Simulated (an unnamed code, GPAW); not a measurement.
# Energy-loss spectra of WO2 (model structure) at finite momentum

What would EELS show for WO2 (model structure) at finite q? The structure is a model built here, which may or may not match a known phase. The cell is first relaxed with the unnamed code.

Method: DFT, PBE, plane-wave PAW (GPAW data sets), scalar-relativistic, RPA, finite momentum transfer, in GPAW 26.7.0.

### 1. Set-up

The cell holds 3 atoms: 1 W and 2 O. Its edges and angles: a = 2.583 Å, b = 2.583 Å, c = 28.861 Å, α = 90.0°, β = 90.0°, γ = 120.0°. All S replaced by O in a single layer of WS2. Vacuum lies along c. The height across the vacuum is the one that the program set for its solve, not the one typed.

### 2. Relaxation

The structure was built or cut out here, so it is relaxed before any spectrum is computed.

This step: DFT, PBE, plane-wave PAW, default files, scalar-relativistic, relaxation (unnamed code).

The input, input.yaml:

```yaml
crystal:
  lattice:
    - [2.5827560121, 2.9e-09, 0.0]
    - [-1.2913780085, 2.2367323168, 0.0]
    - [0.0, 0.0, 19.11892362]
  atoms:
    - { symbol: W, position: [0.6666666667, 0.3333333333, 0.5] }
    - { symbol: O, position: [0.0, 0.0, 0.56617403] }
    - { symbol: O, position: [0.0, 0.0, 0.43382597] }
  periodic: [true, true, false]
kpoints:
  mp_grid: { grid: [10, 10, 1] }
scf:
  occupations: { method: fermi_dirac, width: 0.05 }
hamiltonian:
  xc: pbe
output:
  forces: true
  stress: true
relax:
  f_tol: 0.02
  max_steps: 50
  cell: {}
```

Launch:

```
$ dft run input.yaml --threads 1 --pin off --max-ram 4096MiB --backend cpu --events-out ev --progress --plain --runs-dir out
```

Numbers of over 12 decimals in the logs are rounded to 6 here.

Output:

```text
[...]
F+E_penalty+E_count = -11520.52039092 eV   max|allowed force component| = 3.460e-3 eV/Å   (the final SCF, on the basis selected at the relaxed cell)
  cell:  # Å, volume = 200.7586 Å³
    - [2.834121, 3.1432939905797134e-9, 0.0]
    - [-1.417060, 2.454420, 0.0]
    - [0.0, 0.0, 28.860705]
  atoms:
    - { symbol: W, position: [0.666667, 0.333333, 0.331228] }
    - { symbol: O, position: [-2.4671622770704494e-17, 0, 0.374046] }
    - { symbol: O, position: [-2.4671622770704494e-17, 0, 0.288409] }
[key lines of the parts left out:]
SCF converged after 7 iterations
Free energy (F): -11520.520391 eV
Fermi energy:    -5.575036 eV
P = ½ c Tr σ = 0.0253 N/m
```

It took 33 s on 1 thread of Arm Neoverse V2, shared host; peak memory 0.37 GiB.

With the open boundary the program solves in a cell lengthened to 28.9 Å along the normal; volumes below are of that cell.

Step by step:

| step | energy less that of the first step (eV) | largest force component (eV/Å) | volume (Å³) |
| --- | --- | --- | --- |
| 1 | 0.0000 | 1.8409 | 166.73 |
| 2 | -1.1958 | 0.5286 | 183.46 |
| 3 | -1.4581 | 0.1704 | 195.14 |
| 4 | -1.4694 | 0.0417 | 198.19 |
| 5 | -1.4694 | 0.0059 | 198.54 |
| 6* | -1.5543 | 0.0199 | 198.54 |
| 7 | -1.5575 | 0.0016 | 200.49 |
| 8 | -1.5573 | 0.0031 | 200.76 |
| 9* | -1.5592 | 0.0035 | 200.76 |

Relaxation steps marked * repeat the geometry before them on a plane-wave basis chosen anew for their cell, so energy and pressure can jump there.

The run keeps the 12 symmetry operations that it works with, so distortions that break them were not tested.

| cell as run | before | after | change |
| --- | --- | --- | --- |
| a (Å) | 2.583 | 2.834 | +9.7 % |
| b (Å) | 2.583 | 2.834 | +9.7 % |

The atoms that moved most (Å, along periodic axes as changes of fractional coordinates times the final cell, across vacuum about the mean position):

| atom | dx | dy | dz | length |
| --- | --- | --- | --- | --- |
| O2 | 0.000 | 0.000 | -0.029 | 0.029 |
| O3 | 0.000 | 0.000 | 0.029 | 0.029 |

Final coordinates:

```xyz
3
Lattice="2.8341 0.0000 0.0000 -1.4171 2.4544 0.0000 0.0000 0.0000 28.8607" Properties=species:S:1:pos:R:3
W     1.4171    0.8181    9.5595
O     0.0000    0.0000   10.7952
O     0.0000    0.0000    8.3237
```

The relaxation ends with a largest force component of 0.0035 eV/Å.

### 3. Ground state

First the ground state: is it a metal or has it a gap?

This step: DFT, PBE, plane-wave PAW (GPAW data sets), scalar-relativistic, ground state (GPAW 26.7.0).

The cell differs from the one that the last finished run ended in (c 28.861 → 19.119 Å).

The input, gs.py:

```python
from ase import Atoms
from ase.dft.bandgap import bandgap
from gpaw import GPAW, PW, FermiDirac

atoms = Atoms(['W', 'O', 'O'],
              cell=[[2.834120509413, 0.000000003109, 0.000000000000],
                    [-1.417060257399, 2.454420356984, 0.000000000000],
                    [0.000000000000, 0.000000000000, 19.118923620000]],
              scaled_positions=[[0.666666666667, 0.333333333333, 0.500000000000],
                                [1.000000000000, 0.000000000000, 0.564636406800],
                                [1.000000000000, 0.000000000000, 0.435363593200]],
              pbc=[True, True, False])
atoms.calc = GPAW(mode=PW(450), xc='PBE', kpts={'size': (9, 9, 1), 'gamma': True},
                  occupations=FermiDirac(0.05), maxiter=150, txt='gs.txt')
print('energy (eV)', atoms.get_potential_energy())
print('Fermi level (eV)', atoms.calc.get_fermi_level())
print('valence electrons', atoms.calc.get_number_of_electrons())
print('gap (eV)', bandgap(atoms.calc, output=None)[0])
print('direct gap (eV)', bandgap(atoms.calc, direct=True, output=None)[0])
atoms.calc.write('gs.gpw')
```

Launch:

```
$ OMP_NUM_THREADS=1 python gs.py
```

Output:

```text
__  _  _
 | _ |_)|_||  |
 |__||  | ||/\| - 26.7.0

Versions:
  Python: 3.12.14
  ASE:    3.29.0
  Numpy:  2.5.5
  Scipy:  1.18.1
  Libxc:  7.0.0

Input parameters:
  mode=PW(ecut=450.000000),
  kpts=MonkhorstPack(size=(9, 9, 1), gamma=True),
  maxiter=150,
  occupations=Occupations(name='fermi-dirac', width=0.05, fixmagmom=False),
  xc=XC(name='PBE')

Diagonalizing LCAO Hamiltonian
Converting LCAO to pw mode

[...]
|         18 |         3.469 |     0.000 |
|         19 |         3.469 |     0.000 |

Gap: 1.354 eV
Transition (v -> c):
  (s=0, k=0, n=12, [0.00, 0.00, 0.00]) -> (s=0, k=6, n=13, [0.33, 0.33, 0.00])
Direct/indirect transitions are different
Direct gap: 1.896 eV
Transition at: (s=0, k=0, n=12, [0.00, 0.00, 0.00])
vacuum-level: 3.892  # V

--- standard output ---
energy (eV) -26.008093
Fermi level (eV) -1.761122
valence electrons 26.0
gap (eV) 1.354244
direct gap (eV) 1.895580
[key lines of the parts left out:]
Converged in 14 steps
Free energy:     -26.008093
dipole moment: (27.777281, -16.037217, 0.000023)  # |e|*Ang
```

Numbers from this step:

- energy: -26.01 eV
- Fermi energy: -1.761 eV
- gap on the k-mesh: 1.354 eV
- direct gap on the mesh: 1.896 eV
- electrons: 26

There is a gap, 1.35 eV on this mesh (points off the mesh can give less).

### 4. Bands for the response

The response needs many more empty bands than the density does.

This step: DFT, PBE, plane-wave PAW (GPAW data sets), scalar-relativistic, bands at fixed density (GPAW 26.7.0).

The input, nscf.py:

```python
from ase.dft.bandgap import bandgap
from gpaw import GPAW, FermiDirac

calc = GPAW('gs.gpw').fixed_density(kpts={'size': (30, 30, 1), 'gamma': True}, nbands=48, convergence={'bands': 42},
                                    occupations=FermiDirac(0.001), txt='nscf.txt')
print('gap (eV)', bandgap(calc, output=None)[0])
print('direct gap (eV)', bandgap(calc, direct=True, output=None)[0])
print('top band over the Fermi level (eV)', min(calc.get_eigenvalues(kpt=k)[41] for k in range(len(calc.get_ibz_k_points()))) - calc.get_fermi_level())
calc.write('full.gpw', mode='all')
```

Launch:

```
$ OMP_NUM_THREADS=1 python nscf.py
```

Output:

```text
Diagonalizing LCAO Hamiltonian
Converting LCAO to pw mode
convergence criteria:
- Maximum integral of absolute [eigenst]ate change: 4e-08 eV^2 / valence electron
maximum number of iterations: 150

SCF iterations
|iter     |      energy | eigst |  dens |
|iter:   1||             | +3.30 |       |
|iter:   2||             | +1.87 |       |
|iter:   3||             | +0.82 |       |
[...]
|iter:  13||             | -6.44 |       |
|iter:  14||             | -6.93 |       |
|iter:  15||             | -7.41c|       |
SCF steps: 15
  __  _  _
 | _ |_)|_||  |
 |__||  | ||/\| - 26.7.0

Versions:
  Python: 3.12.14
  ASE:    3.29.0
  Numpy:  2.5.5
  Scipy:  1.18.1
  Libxc:  7.0.0

Input parameters:
  mode=PW(ecut=450.000000),
  convergence={'bands': 42},
  gpts=array([14, 14, 96]),
  kpts=MonkhorstPack(size=(30, 30, 1), gamma=True),
  maxiter=150,
  nbands=48,
  occupations=Occupations(name='fermi-dirac', width=0.001, fixmagmom=False),
  parallel={},
  xc=XC(name='PBE')

--- standard output ---
gap (eV) 1.354244
direct gap (eV) 1.895580
top band over the Fermi level (eV) 18.839807
```

### 5. Loss at finite momentum

At finite momentum transfer the loss function −Im 1/ε shows plasmons and single-particle transitions.

This step: DFT, PBE, plane-wave PAW (GPAW data sets), scalar-relativistic, RPA, finite momentum transfer (GPAW 26.7.0).

The input, eels.py:

```python
import numpy as np
from gpaw.response.df import DielectricFunction

df = DielectricFunction('full.gpw', frequencies={'type': 'nonlinear', 'domega0': 0.03, 'omega2': 8},
                        ecut=50,
                        eta=0.2,
                        nbands=42,
                        truncation='2D',
                        txt='df.txt')
for i, q_c in enumerate([[0.1000000000, 0.0000000000, 0.0000000000], [0.2666666667, 0.0000000000, 0.0000000000], [0.5000000000, 0.0000000000, 0.0000000000]]):
    df.get_eels_spectrum(xc='RPA', q_c=np.array(q_c), filename=f'eels_{i}.csv')
```

Launch:

```
$ OMP_NUM_THREADS=1 python eels.py
```

Output:

```text
Using integrator: PointIntegrator
NonLinearFrequencyDescriptor(from 0.000 to 105.287 eV, 545 points)
Nonperiodic BCs:  [False False  True]
Using integrator: PointIntegrator
NonLinearFrequencyDescriptor(from 0.000 to 105.287 eV, 545 points)
Nonperiodic BCs:  [False False  True]

Calculating chi0 body with:
    Ground state adapter containing:
    Number of spins: 1
    Number of kpoints: 900
    Number of irreducible kpoints: 91
    Number of completely occupied states: 13
    Number of partially occupied states: 13

    Linear response parametrization:
    q_c: [0.1, 0.0, 0.0]
    Number of frequency points: 545
    Planewave cutoff: 50.0
    Number of bands: 42
    Number of planewaves: 115
    Broadening (eta): 0.2

Integrating chi0 body.

Symmetries of q_c:
    Direct symmetries (Uq -> q): 4
    Indirect symmetries (TUq -> q): 0
In total 4 allowed symmetries.

465 groups of equivalent kpoints. 48.333333% reduction.

Integral kind: spectral function
```

Numbers from this step:

* centre of weight of the strongest loss peak in the window: 12.81 eV

The momentum lies along (0.87, 0.50, 0.00); shown as far as the bands summed reach, 19 eV; for a sheet the height is as the program scales it. The loss function −Im 1/ε(q,E) by energy loss; read off at these points:

| energy loss (eV) | q = 0.26 Å⁻¹ | q = 0.68 Å⁻¹ | q = 1.28 Å⁻¹ |
| --- | --- | --- | --- |
| 0.0 | 0 | 0 | 0 |
| 1.0 | 0.00273 | 7.7e-4 | 3.5e-4 |
| 2.0 | 0.0189 | 0.00228 | 8.6e-4 |
| 3.0 | 0.0364 | 0.0137 | 0.00360 |
| 4.0 | 0.0602 | 0.0217 | 0.0111 |
| 5.0 | 0.127 | 0.0459 | 0.0205 |
| 6.0 | 0.189 | 0.0527 | 0.0224 |
| 6.3 | 0.224 | 0.0610 | 0.0238 |
| 7.0 | 0.133 | 0.0556 | 0.0230 |
| 8.0 | 0.135 | 0.0510 | 0.0242 |
| 9.0 | 0.182 | 0.0694 | 0.0513 |
| 10.0 | 0.266 | 0.0928 | 0.0509 |
| 11.0 | 0.479 | 0.125 | 0.0657 |
| 12.0 | 0.788 | 0.214 | 0.0935 |
| 12.6 | 0.966 | 0.298 | 0.117 |
| 13.0 | 0.967 | 0.337 | 0.116 |
| 14.0 | 0.585 | 0.270 | 0.143 |
| 14.6 | 0.545 | 0.267 | 0.177 |
| 15.0 | 0.521 | 0.266 | 0.172 |
| 16.0 | 0.364 | 0.239 | 0.140 |
| 17.0 | 0.373 | 0.181 | 0.110 |
| 18.0 | 0.354 | 0.187 | 0.0977 |

The loss function −Im 1/ε(q,E) (q = 0.26 Å⁻¹) has its highest peak at 12.6 eV.

### 6. What came out

| Item | Value |
| --- | --- |
| centre of weight of the strongest loss peak in the window (loss at finite momentum, q = 0.26 per Å) | 12.8 eV |

At q = 0.26 Å⁻¹ the loss function has distinct maxima near 6.3 eV and 12.6 eV. Heights and fine structure depend on the k-mesh and the broadening typed. Spin-orbit coupling is left out although heavy atoms are present. The window ends at 19 eV, and stronger loss can lie above it. Excitons are missing, and the PBE gap sets the onset of loss too low as a rule. Besides steps told in other documents, this task had 1 step that the program refused or didn't finish; those not told in a step above aren't shown.

[Machine, clock and banner lines and Python warnings are left out of the logs.]

[Logs are printed without paths, hosts, clocks, repeated set-up lines and the standing remarks that a program may print on its own settings, such as how far it seeks lower states.]

[Hosts, paths, dates, database ids (printed as entryN), source tags and the programs' standing remarks are cut or masked in the printed files.]
